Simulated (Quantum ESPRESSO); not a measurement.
# Angle-resolved view of monolayer ZrBrN, part 2 of 3

Aim: the bands that angle-resolved photoemission would see on monolayer ZrBrN, and the vacuum level.

Quantum ESPRESSO 7.5; DFT, PBEsol, plane waves, ultrasoft GBRV pseudopotentials, scalar-relativistic.

So far, gap on the k-mesh (eV): step 2 (the crystal that the slab is cut from) 1.60.

**6. Projected DOS and spectra**

projwfc.x splits the states by atom and shell, which the spectra need, since each shell has its own cross section.

Contents of projwfc.in:

```
&projwfc
  prefix = 'pes'
  outdir = './tmp'
  filpdos = 'pes'
  ngauss = 0
  degauss = 0.00882
  DeltaE = 0.05
  Emin = -28.92
  Emax = 13.08
/
```

Launch:

```bash
$ OMP_NUM_THREADS=1 mpirun -n 4 projwfc.x -in projwfc.in > projwfc.out
```

It took 1.4 s on 4 MPI ranks of AMD EPYC 9R45, shared host; 5 s of CPU time.

This step gave:

* zero of energy: valence-band maximum
* gap from the DOS mesh: 1.643 eV
* share of occupied states in no projected shell: 0.002 of the occupied states in the window

The DOS has structure finer than the step of the table below, so its rows give means over 1 eV, whole bins alone (the curve runs from -28.4 to 5.21 eV). Peaks (eV: height): total -26.5: 14.2, -26.1: 26.5, -14.1: 8.66, -3.8: 9.14; Br 4p -3.8: 2.9, -3.4: 2.91, -3.0: 3.16, -1.8: 4.93; N 2p -3.7: 3.04, -1.9: 2.12, -1.3: 2.27, -0.7: 2.52; Zr 4d 2.9: 3.61, 3.9: 4.2, 4.4: 3.84, 5.0: 3.81; N 2s -12.4: 4.58.

The DOS by E, zero at the valence-band maximum; means over each step; 7 of 9 lines; values in states/eV/cell:

```
E (eV)    total    Br 4p     N 2p    Zr 4d     N 2s   Zr 5p    Zr 5s
   -27     1.86  0.00552   0.0176  0.00971   0.0573  0.0287  0.00874
   -26     10.1   0.0267    0.195   0.0310   0.0565   0.120   0.0250
   -25        0        0        0        0        0       0        0
   -24        0        0        0        0        0       0        0
   -23        0        0        0        0        0       0        0
   -22        0        0        0        0        0       0        0
   -21        0        0        0        0        0       0        0
   -20        0        0        0        0        0       0        0
   -19        0        0        0        0        0       0        0
   -18        0        0        0        0        0       0        0
   -17        0        0        0        0        0       0        0
   -16        0        0        0        0        0       0        0
   -15    0.502  0.00106   5.9e-4  0.00317   0.0190  0.0795   0.0680
   -14     3.50  0.00467  0.00296    0.138   0.0208   0.388   0.0866
   -13     1.96  0.00194  0.00432    0.236     1.14   0.347    0.141
   -12     2.04   6.4e-4  0.00277    0.379     1.32   0.294   0.0313
   -11        0        0        0        0        0       0        0
   -10        0        0        0        0        0       0        0
    -9        0        0        0        0        0       0        0
    -8        0        0        0        0        0       0        0
    -7        0        0        0        0        0       0        0
    -6        0        0   6.5e-6   5.2e-6        0       0   1.8e-6
    -5     1.36    0.300    0.523    0.367  0.00269  0.0399    0.110
    -4     5.82     1.78     1.97     1.47   0.0242   0.391    0.114
    -3     5.28     2.24     1.49     1.14   0.0346   0.185    0.123
    -2     5.85     3.36     1.45    0.757   0.0211   0.164   0.0469
    -1     4.89     2.28     1.90    0.532  0.00603   0.112   0.0251
     0    0.795    0.249    0.450   0.0691   5.4e-4  0.0143  0.00497
     1  0.00235   2.1e-4   2.6e-4  0.00180        0  3.4e-5   4.2e-7
     2    0.510   0.0221   0.0724    0.390   8.6e-5  0.0114  0.00758
     3     3.00    0.135    0.241     2.41   0.0239  0.0785   0.0365
     4     4.39    0.321    0.343     3.34   0.0419   0.133   0.0459
```

Simulated valence spectra by photon energy, shown to 13 eV, since a deeper line would dwarf them at some energies; the 100 % can be that line's tail at the edge; this run's widths, added to any smearing of the DOS itself: Gaussian 0.6 eV, Lorentzian 0.2 eV plus 0.03 an eV of depth. The intensity by binding energy, zero at the valence-band maximum; values in % of the maximum within 13 eV:

```
binding energy (eV)  21.2 eV  40.8 eV  1486.7 eV  5950 eV  9251.7 eV
               -1.0     1.94     2.10       2.00     2.07       2.14
               -0.5     4.21     4.78       3.80     3.86       3.93
                0.0     15.6     18.7       12.3     12.1       12.2
                0.5     43.8     50.5       36.0     35.3       35.1
                1.0     69.5     71.4       65.4     64.5       64.2
                1.5     89.6     83.8       92.5     92.2       92.1
                2.0     87.9     78.4       94.3     94.3       94.6
                2.5     66.1     59.2       69.9     69.6       70.4
                3.0     82.9     78.6       79.2     75.7       76.8
                3.5     99.6     99.2       87.1     79.9       80.6
                4.0     82.1     83.7       68.6     61.6       62.1
                4.5     45.7     48.4       36.5     33.1       34.1
                5.0     22.6     24.4       17.9     16.5       17.3
                5.5     7.65     8.23       6.61     6.33       6.66
                6.0     2.99     3.27       3.08     3.20       3.44
                6.5     1.78     2.02       2.17     2.41       2.66
                7.0     1.23     1.49       1.79     2.12       2.38
                7.5    0.922     1.20       1.62     2.01       2.31
                8.0    0.720     1.04       1.56     2.02       2.37
                8.5    0.580    0.958       1.59     2.13       2.53
                9.0    0.479    0.937       1.70     2.34       2.81
                9.5    0.403    0.982       1.91     2.67       3.25
               10.0    0.344     1.12       2.29     3.19       3.91
               10.5    0.297     1.44       2.97     4.06       4.98
               11.0    0.260     2.22       4.43     5.66       6.91
               11.5        -     4.92       8.78     9.70       11.5
               12.0        -     15.2       24.5     22.7       25.5
               12.5        -     25.2       41.7     40.5       46.2
```

Maxima picked by a test of local sharpness, so broad peaks and shoulders can be missing; peaks within 0.45 eV of a curve's cut are left out. Valence peaks, by row:

```
photon energy (eV)  binding energy (eV)  height (% of the maximum within 13 eV)  main shell  its share (%)
              21.2                 3.56                                     100       Zr 4d          36.61
              21.2                 1.76                                   94.05       Br 4p          57.24
              40.8                26.21                                   129.1       Zr 4p          96.96
              40.8                14.06                                   9.351       Br 4s          56.59
              40.8                12.46                                   25.29        N 2s          66.04
              40.8                 3.61                                     100        N 2p          54.14
              40.8                 1.66                                   85.24        N 2p          51.08
              1487                26.21                                   375.2       Zr 4p          99.42
              1487                14.11                                   81.51       Br 4s          92.43
              1487                12.56                                   41.86        N 2s          61.47
              1487                 3.46                                   87.22       Br 4p          65.91
              1487                 1.76                                     100       Br 4p           84.5
              5950                26.21                                   514.1       Zr 4p          99.56
              5950                14.16                                     186       Br 4s          96.84
              5950                 3.41                                   80.46       Br 4p          78.03
              5950                 1.76                                     100       Br 4p          91.82
              9252                26.21                                   549.1       Zr 4p          99.53
              9252                14.16                                   258.3       Br 4s           97.5
              9252                 3.36                                   81.28       Br 4p           77.7
              9252                 1.76                                     100       Br 4p          92.07
```

Shapes are the site's partial DOS without matrix elements, which overweights lines from ligand s bands. Table of intensity by emission energy less the core level's binding energy, zero at the valence-band maximum; read off at these points; 7 of 10 lines; values in % of the unpolarised maximum:

```
emission energy less the core level's binding energy (eV)  Br K-beta valence  Br K-beta valence, E along x  Br K-beta valence, E along y  Br K-beta valence, E along z  Br L3-N1  Zr L-beta2     N K
                                                    -28.0              0.569                         0.547                         0.547                         0.611     0.427       0.745   0.514
                                                    -27.0              0.723                         0.691                         0.691                         0.788     0.579        1.25    2.34
                                                    -26.0              0.807                         0.776                         0.776                         0.867     0.710        1.46    4.88
                                                    -25.0              0.743                         0.724                         0.724                         0.780     0.696        1.02    1.18
                                                    -24.0              0.684                         0.672                         0.672                         0.709     0.763       0.771   0.347
                                                    -23.0              0.682                         0.672                         0.672                         0.702     0.915       0.719   0.177
                                                    -22.0              0.717                         0.708                         0.708                         0.735      1.15       0.757   0.117
                                                    -21.0              0.775                         0.766                         0.766                         0.794      1.50       0.851  0.0915
                                                    -20.0              0.854                         0.844                         0.844                         0.874      2.05        1.00  0.0796
                                                    -19.0              0.954                         0.942                         0.942                         0.976      2.97        1.23  0.0751
                                                    -18.0               1.08                          1.06                          1.06                          1.10      4.69        1.60  0.0755
                                                    -17.0               1.23                          1.22                          1.22                          1.27      8.51        2.24  0.0801
                                                    -16.0               1.43                          1.41                          1.41                          1.48      19.6        3.57  0.0912
                                                    -15.0               1.69                          1.66                          1.66                          1.76      59.6        6.82   0.141
                                                    -14.0               2.01                          1.97                          1.97                          2.09      98.0        12.5   0.220
                                                    -13.0               2.38                          2.33                          2.33                          2.48      43.2        20.4   0.295
                                                    -12.0               2.87                          2.82                          2.82                          2.98      15.9        20.1   0.281
                                                    -11.0               3.57                          3.51                          3.51                          3.69      7.31        10.1   0.209
                                                    -10.0               4.59                          4.51                          4.51                          4.75      4.19        6.34   0.261
                                                     -9.0               6.16                          6.04                          6.04                          6.39      2.75        5.86   0.359
                                                     -8.0               8.73                          8.55                          8.55                          9.09      2.00        7.17   0.542
                                                     -7.0               13.4                          13.1                          13.1                          14.0      1.61        11.0   0.954
                                                     -6.0               22.7                          22.1                          22.1                          23.8      1.59        21.6    2.75
                                                     -5.0               41.5                          40.1                          40.1                          44.4      2.50        51.0    26.5
                                                     -4.0               69.6                          66.8                          66.8                          75.3      4.08        92.4    86.2
                                                     -3.0               91.9                          88.4                          88.4                          98.9      4.19        93.2    74.6
                                                     -2.4               98.9                          96.1                          96.1                           104      3.27        78.9    56.5
                                                     -2.0               99.9                          98.7                          98.7                           102      2.63        71.3    70.8
                                                     -1.0               82.1                          86.5                          86.5                          73.4      1.35        49.6    82.8
                                                      0.0               48.7                          52.3                          52.3                          41.4     0.757        24.4    26.7
                                                      1.0               25.6                          27.1                          27.1                          22.4     0.495        11.1    1.69
```

Recipe: projected DOS times atomic cross section and asymmetry factor (unpolarised light, 54.7° from the beam), occupied states only, a Lorentzian width of 0.2 eV growing by 0.03 eV per eV of binding energy, and a resolution of 0.6 eV. Each atom is damped by exp[−depth/(λ cos θ)], θ = 60° from the normal, λ from the universal curve. Curves are cut 10 eV under the photon energy, above any shell that the free atom's threshold puts out of reach, or at the lower edge of the window: 11.2 eV at 21.2 eV, 28.4 eV at 40.8 eV, 28.4 eV at 1486.7 eV, 28.4 eV at 5950 eV and 28.4 eV at 9251.7 eV. Matrix elements of the solid and inelastic losses aren't modelled, nor non-dipole terms, which matter above 3 keV.

Share of each shell in the spectrum's area (%), by photon energy:

```
shell  21.2 eV  40.8 eV  1486.7 eV  5950 eV  9251.7 eV
Br 4s      0.0      1.3       10.1     18.2       22.9
Br 4p     44.2     13.2       20.9     17.1       15.4
Zr 4p      0.0     36.3       57.8     59.8       57.5
Zr 4d     28.1     13.2        6.5      1.7        1.0
 N 2s      0.0      4.1        3.5      1.9        1.6
 N 2p     27.6     31.5        0.5      0.1        0.0
```

[end of part 2 of 3]

[Logs are printed without paths, hosts, clocks, repeated set-up lines and the standing remarks that a program may print on its own settings, such as how far it seeks lower states.]

[Hosts, paths, dates, database ids (printed as entryN), source tags and the programs' standing remarks are cut or masked in the printed files.]

[Maps of the electrostatic potential energy from the unnamed code leave out the sawtooth potential of an applied field or a dipole correction, so their vacuum need not be flat; work functions include it.]
